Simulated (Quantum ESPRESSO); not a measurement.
# CrPdO2: parallel and opposed starts, part 2 of 3

Aim: find out which collinear order of CrPdO2 costs least.

Quantum ESPRESSO 7.5; PBE with U = 3.5 eV on Cr d (ortho-atomic projectors); plane waves with GBRV 1.5 PBE potentials, no spin-orbit coupling.

So far: The structure; Run 1 (ferro +).

### Step 3. Run 2, typed as antiferro q=(0,0,1/2) +−

The cell is doubled to 8 atoms to hold this order. The wavevector q is in fractions of the reciprocal vectors of the crystal's primitive cell, as the cells of these inputs are built from it; moments change sign between cells as cos(2π q·R).

The input, pw.in:

```
&CONTROL
  calculation = 'scf'
  prefix = 'pwscf'
  outdir = './tmp'
  pseudo_dir = './pseudo'
  disk_io = 'nowf'
  tprnfor = .true.
  tstress = .true.
/
&SYSTEM
  ibrav = 0
  celldm(1) = 8
  nat = 8
  ntyp = 4
  ecutwfc = 40
  ecutrho = 280
  nbnd = 55
  occupations = 'smearing'
  smearing = 'fd'
  degauss = 0.00146997
  nspin = 2
  starting_magnetization(1) = 0.2143
  starting_magnetization(2) = -0.2143
  starting_magnetization(3) = 0
  starting_magnetization(4) = 0
/
&ELECTRONS
  conv_thr = 1.6d-08
  electron_maxstep = 150
  mixing_beta = 0.3
/
ATOMIC_SPECIES
Cr1    51.9961 cr_pbe_v1.5.uspp.F.UPF
Cr2    51.9961 cr_pbe_v1.5.uspp.F.UPF
Pd    106.4200 pd_pbe_v1.4.uspp.F.UPF
O      15.9990 o_pbe_v1.2.uspp.F.UPF
CELL_PARAMETERS alat
   0.3477229035402    0.2007579119502    1.4218766217815
  -0.3477229035402    0.2007579119502    1.4218766217815
   0.0000000000000   -0.8030316478479    2.8437532435629
ATOMIC_POSITIONS crystal
Cr1     0.5000000000    0.5000000000    0.2500000000
Cr2     0.5000000000    0.5000000000    0.7500000000
Pd      0.0000000000    0.0000000000    0.0000000000
Pd      0.0000000000    0.0000000000    0.5000000000
O       0.8886740900    0.8886740900    0.4443370450
O       0.8886740900    0.8886740900    0.9443370450
O       0.1113259100    0.1113259100    0.0556629550
O       0.1113259100    0.1113259100    0.5556629550
K_POINTS automatic
10 10 5 0 0 0
HUBBARD {ortho-atomic}
U Cr1-3d 3.5000
U Cr2-3d 3.5000
```

Launch:

```sh
> OMP_NUM_THREADS=1 mpirun -n 4 pw.x -nk 4 -in pw.in > pw.out
```

Output:

```text
[banner, memory and clock lines left out]
Program PWSCF v.7.5 starts

     Message from routine setup:
     using ibrav=0 with symmetry is DISCOURAGED, use correct ibrav instead

     bravais-lattice index     =            0
     lattice parameter (alat)  =       8.0000  a.u.
     unit-cell volume          =     609.8445 (a.u.)^3
     number of atoms/cell      =            8
     number of atomic types    =            4
     number of electrons       =        84.00
     number of Kohn-Sham states=           55
     kinetic-energy cutoff     =      40.0000  Ry
     charge density cutoff     =     280.0000  Ry
     scf convergence threshold =      1.6E-08
     mixing beta               =       0.3000
     number of iterations used =            8  plain     mixing
     Exchange-correlation= SLA  PW   PBE  PBE
                           (   1   4   3   4   0   0   0)
     Hubbard projectors: ortho-atomic
     Hubbard parameters of DFT+U (Dudarev formulation) in eV:
     U(Cr1-3d) =  3.5000
     U(Cr2-3d) =  3.5000

     Internal variables: lda_plus_u =T, lda_plus_u_kind = 0

     Internal variables: orbital_resolved =F, hub_pot_fix =F, apply_U = F

     celldm(1)=   8.000000  celldm(2)=   0.000000  celldm(3)=   0.000000
     celldm(4)=   0.000000  celldm(5)=   0.000000  celldm(6)=   0.000000

     crystal axes: (cart. coord. in units of alat)
               a(1) = (   0.347723   0.200758   1.421877 )
               a(2) = (  -0.347723   0.200758   1.421877 )
               a(3) = (   0.000000  -0.803032   2.843753 )

     reciprocal axes: (cart. coord. in units 2 pi/alat)
               b(1) = (  1.437927  0.830187  0.234432 )
               b(2) = ( -1.437927  0.830187  0.234432 )
               b(3) = (  0.000000 -0.830187  0.117216 )

     PseudoPot. # 1 for Cr read from file:
     cr_pbe_v1.5.uspp.F.UPF
     Pseudo is Ultrasoft + core correction, Zval = 14.0

     PseudoPot. # 2 for Cr read from file:
     cr_pbe_v1.5.uspp.F.UPF
     Pseudo is Ultrasoft + core correction, Zval = 14.0

     PseudoPot. # 3 for Pd read from file:
     pd_pbe_v1.4.uspp.F.UPF
     Pseudo is Ultrasoft + core correction, Zval = 16.0

     PseudoPot. # 4 for O  read from file:
     o_pbe_v1.2.uspp.F.UPF
     Pseudo is Ultrasoft + core correction, Zval =  6.0

     atomic species   valence    mass     pseudopotential
     Cr1              14.00    51.99610     Cr( 1.00)
     Cr2              14.00    51.99610     Cr( 1.00)
     Pd               16.00   106.42000     Pd( 1.00)
     O                 6.00    15.99900     O ( 1.00)

     Starting magnetic structure
     atomic species   magnetization
     Cr1             0.214
     Cr2            -0.214
     Pd              0.000
     O               0.000

      4 Sym. Ops., with inversion, found ( 2 have fractional translation)

   Cartesian axes

     site n.     atom                  positions (alat units)
         1        Cr1    tau(   1) = (   0.0000000  -0.0000000   2.1328149  )
         2        Cr2    tau(   2) = (   0.0000000  -0.4015158   3.5546916  )
         3        Pd     tau(   3) = (   0.0000000   0.0000000   0.0000000  )
         4        Pd     tau(   4) = (   0.0000000  -0.4015158   1.4218766  )
         5        O      tau(   5) = (  -0.0000000  -0.0000000   3.7907547  )
         6        O      tau(   6) = (  -0.0000000  -0.4015158   5.2126314  )
         7        O      tau(   7) = (  -0.0000000  -0.0000000   0.4748751  )
         8        O      tau(   8) = (  -0.0000000  -0.4015158   1.8967517  )

     number of k points=   141  Fermi-Dirac smearing, width (Ry)=  0.0015

     Number of k-points >= 100: set verbosity='high' to print them.

     Dense  grid:    48195 G-vectors     FFT dimensions: (  64,  64, 128)

     Smooth grid:    20881 G-vectors     FFT dimensions: (  48,  48,  96)

     Check: negative core charge=   -0.000005
     Generating pointlists ...
     new r_m :   0.1921 (alat units)  1.5370 (a.u.) for type    1
     new r_m :   0.1921 (alat units)  1.5370 (a.u.) for type    2
     new r_m :   0.1959 (alat units)  1.5671 (a.u.) for type    3
     new r_m :   0.1921 (alat units)  1.5370 (a.u.) for type    4

     Initial potential from superposition of free atoms

     starting charge      80.9999, renormalised to      84.0000

     negative rho (up, down):  8.074E-02 8.074E-02

     STARTING HUBBARD OCCUPATIONS:

     =================== HUBBARD OCCUPATIONS ===================
     ------------------------ ATOM    1 ------------------------
     Tr[ns(  1)] (up, down, total) =   3.40000  0.00000  3.40000
     Atomic magnetic moment for atom   1 =   3.40000
     [... lines left out ...]
     ------------------------ ATOM    2 ------------------------
     Tr[ns(  2)] (up, down, total) =   0.00000  3.40000  3.40000
     Atomic magnetic moment for atom   2 =  -3.40000
     [... lines left out ...]
     Number of occupied Hubbard levels =    6.8000

     Atomic wfc used for Hubbard projectors are orthogonalized

     Starting wfcs are   60 randomized atomic wfcs

     Self-consistent Calculation

     iteration #  1     ecut=    40.00 Ry     beta= 0.30
     Davidson diagonalization with overlap
     ethr =  1.00E-02,  avg # of iterations =  5.0

     =================== HUBBARD OCCUPATIONS ===================
     ------------------------ ATOM    1 ------------------------
     Tr[ns(  1)] (up, down, total) =   4.90869  2.75869  7.66738
     Atomic magnetic moment for atom   1 =   2.15000
     [... lines left out ...]
     ------------------------ ATOM    2 ------------------------
     Tr[ns(  2)] (up, down, total) =   2.75860  4.90869  7.66729
     Atomic magnetic moment for atom   2 =  -2.15009
     [... lines left out ...]
     Number of occupied Hubbard levels =   15.3347

     negative rho (up, down):  7.699E-02 7.699E-02

     total energy              =    -849.85570349 Ry
     estimated scf accuracy    <      64.87800668 Ry

     total magnetization       =    -0.00 Bohr mag/cell
     absolute magnetization    =     4.80 Bohr mag/cell

     iteration #  2     ecut=    40.00 Ry     beta= 0.30
     Davidson diagonalization with overlap
     ethr =  1.00E-02,  avg # of iterations =  4.3

     negative rho (up, down):  8.000E-02 8.000E-02

     total energy              =    -872.66606910 Ry
     estimated scf accuracy    <     127.43473128 Ry

     total magnetization       =     0.00 Bohr mag/cell
     absolute magnetization    =     0.43 Bohr mag/cell

     [... further iterations left out ...]

     iteration # 24     ecut=    40.00 Ry     beta= 0.30
     Davidson diagonalization with overlap
     ethr =  3.36E-11,  avg # of iterations =  2.0

     negative rho (up, down):  8.382E-02 8.383E-02

     total energy              =    -877.53114138 Ry
     estimated scf accuracy    <       0.00000002 Ry

     total magnetization       =    -0.01 Bohr mag/cell
     absolute magnetization    =     6.24 Bohr mag/cell

     iteration # 25     ecut=    40.00 Ry     beta= 0.30
     Davidson diagonalization with overlap
     ethr =  2.08E-11,  avg # of iterations =  2.0

     negative rho (up, down):  8.382E-02 8.383E-02

     Magnetic moment per site  (integrated on atomic sphere of radius R)
     atom   1 (R=0.192)  charge= 10.8813  magn=  2.4411
     atom   2 (R=0.192)  charge= 10.8813  magn= -2.4411
     atom   3 (R=0.196)  charge= 11.9996  magn= -0.0018
     atom   4 (R=0.196)  charge= 11.9996  magn= -0.0018
     atom   5 (R=0.192)  charge=  5.5020  magn= -0.0106
     atom   6 (R=0.192)  charge=  5.5020  magn=  0.0103
     atom   7 (R=0.192)  charge=  5.5020  magn= -0.0106
     atom   8 (R=0.192)  charge=  5.5020  magn=  0.0103

     End of self-consistent calculation

     =================== HUBBARD OCCUPATIONS ===================
     ------------------------ ATOM    1 ------------------------
     Tr[ns(  1)] (up, down, total) =   3.56895  0.58755  4.15650
     Atomic magnetic moment for atom   1 =   2.98140
     [... lines left out ...]
     ------------------------ ATOM    2 ------------------------
     Tr[ns(  2)] (up, down, total) =   0.58755  3.56894  4.15649
     Atomic magnetic moment for atom   2 =  -2.98139
     [... lines left out ...]
     Number of occupied Hubbard levels =    8.3130

     Number of k-points >= 100: set verbosity='high' to print the bands.

     the Fermi energy is    13.2449 ev

!    total energy              =    -877.53114144 Ry
     estimated scf accuracy    <          9.3E-09 Ry
     smearing contrib. (-TS)   =      -0.00041254 Ry
     internal energy E=F+TS    =    -877.53072890 Ry

     The total energy is F=E-TS. E is the sum of the following terms:
     one-electron contribution =    -319.06623937 Ry
     hartree contribution      =     212.07393530 Ry
     xc contribution           =    -137.16297767 Ry
     ewald contribution        =    -633.62375323 Ry
     Hubbard energy            =       0.24830607 Ry

     total magnetization       =    -0.01 Bohr mag/cell
     absolute magnetization    =     6.24 Bohr mag/cell

     convergence has been achieved in  25 iterations

     negative rho (up, down):  8.382E-02 8.383E-02

     Forces acting on atoms (cartesian axes, Ry/au):

     atom    1 type  1   force =     0.00000000    0.00000000    0.00000000
     atom    2 type  2   force =     0.00000000    0.00000000    0.00000000
     atom    3 type  3   force =    -0.00000000    0.00000394    0.00000382
     atom    4 type  3   force =    -0.00000000   -0.00000394   -0.00000382
     atom    5 type  4   force =     0.00000000    0.00255174    0.01403020
     atom    6 type  4   force =    -0.00000000    0.00255340    0.01403111
     atom    7 type  4   force =    -0.00000000   -0.00255174   -0.01403020
     atom    8 type  4   force =     0.00000000   -0.00255340   -0.01403111

     Total force =     0.028522     Total SCF correction =     0.000026

     Computing stress (Cartesian axis) and pressure

     negative rho (up, down):  8.382E-02 8.383E-02
          total   stress  (Ry/bohr**3)                   (kbar)     P=       77.00
   0.00055213   0.00000000   0.00000000           81.22        0.00        0.00
   0.00000000   0.00045402   0.00003847            0.00       66.79        5.66
  -0.00000000   0.00003847   0.00056408           -0.00        5.66       82.98
```

Run time: 39 min. Hardware: 4 MPI ranks of Arm Neoverse N1, shared host; peak memory 1.7 GiB.

Spin moment in the atom's sphere by atom:

| atom | spin moment in the atom's sphere (μB) |
| --- | --- |
| Cr1 | 2.44 |
| Cr2 | -2.44 |
| Pd3 | 0.00 |
| Pd4 | 0.00 |
| O5 | -0.01 |
| O6 | 0.01 |
| O7 | -0.01 |
| O8 | 0.01 |

Numbers from this step:

* smearing term TS: 0.005613 eV
* pressure: 7.700 GPa
* magnetization: -0.005 μB
* absolute magnetization: 6.238 μB
* final state: antiferromagnetic

Spin density in the ac plane at fractional y = 0.000, with atoms of Pd within 0.2 Å of it.

Ten even steps from '0' (-9.99 × 1e-2 e/Å³) to '9' (9.97 × 1e-2 e/Å³), each cell a mean:
```
54454444444577544
44445544443459844
44444555443335853
44455455544433465
54445555554443345
44444555555544444
44444455555554445
55433444555555444
35643344455545544
43695334445554444
44599544444455444
54456654444444544
45545555555422454
55544455556540155
55544444556664146
55544444455566534
45554444445556654
55555444444555555
55555554444445554
44566555444445555
64356655544444555
56304665554444555
55400455555544455
44543345555555455
```
Columns run along a (6.3 Å), rows up along c (12.5 Å). Atoms in or near the plane, at fractional coordinates: Pd at (0.00, 0.00), Pd at (0.00, 0.50).

Valence density in the ac plane at fractional y = 0.000, with atoms of Pd within 0.2 Å of it. It is the smooth field of the valence electrons, not physical close to the nuclei.

Ten even steps from '_' (0.07 × 1e0 e/Å³) to '@' (9.45 × 1e0 e/Å³), each cell a mean:
```
==**##..____..________..----....==
::##@@++..______________..==++::__
____::==::________________..--++::
..______..____________________..::
..________________________________
__________________________________
__________________________________
..______________________________..
::--::__________________......____
__--++==..______________..==**==..
::..::====..______________..##@@##
::==....::::..________....__..**::
==**##..____..________..----....==
::##@@++..______________..==++::__
____::==::________________..--++::
..______..____________________..::
..________________________________
__________________________________
__________________________________
..______________________________..
::--::__________________......____
__--++==..______________..==**==..
::..::====..______________..##@@##
::==....::::..________....__..**::
```
Columns run along a (6.3 Å), rows up along c (12.5 Å). Atoms in or near the plane, at fractional coordinates: Pd at (0.00, 0.00), Pd at (0.00, 0.50).

[end of part 2 of 3]

[Logs and program files are shortened in this print: banners, set-up blocks, solver, clock and traceback lines can be left out without a mark of their own.]

[Logs are printed without paths, hosts, clocks, repeated set-up lines and the standing remarks that a program may print on its own settings, such as how far it seeks lower states.]

[Hosts, paths, dates, database ids (printed as entryN), source tags and the programs' standing remarks are cut or masked in the printed files.]

[Where a cell is said to come from a database of computed structures, the database is the Materials Project.]
